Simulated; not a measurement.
The system is CeO2 (Fm-3m), space group Fm-3m.

```yaml
crystal:
  lattice:
    - [0.00000, 2.70518, 2.70518]
    - [2.70518, 0.00000, 2.70518]
    - [2.70518, 2.70518, 0.00000]
  atoms:
    - { symbol: Ce, position: [0.00000, 0.00000, 0.00000] }
    - { symbol: O, position: [0.25000, 0.25000, 0.25000] }
    - { symbol: O, position: [0.75000, 0.75000, 0.75000] }
```

Method: DFT PBEsol+U, scalar-relativistic, plane waves, PAW. Settings: cutoff 420 eV, 8×8×8 k-mesh, fixed occupations, U eff Ce: 5.0 eV, PAW set soft 2, Hubbard terms Ce f U_eff 5 eV. Spin-orbit coupling is left out, which can matter for the heavy elements here.

Predict the static dielectric tensor (ions relaxed, fixed cell).

Cubic symmetry reduces a second-rank tensor to one number. Polar modes add to the electronic screening, so the static value lies above ε∞ (6.49 on average), here by 18.82. The static dielectric tensor (ions relaxed, fixed cell) is isotropic, 25.31.

Static dielectric tensor (ions relaxed, fixed cell):

```
25.31  0.00  0.00
 0.00 25.31  0.00
 0.00  0.00 25.31
```

Measured cost: 22 s on 4 threads of Intel Xeon Platinum 8375C at 2.90GHz (Ice Lake), shared host (DFPT phonons, PBEsol+U, CeO2, 3 atoms, k-mesh 8×8×8, cutoff 420 eV).

[Logs are printed without paths, hosts, clocks, repeated set-up lines and the standing remarks that a program may print on its own settings, such as how far it seeks lower states.]

[Hosts, paths, dates, database ids (printed as entryN), source tags and the programs' standing remarks are cut or masked in the printed files.]
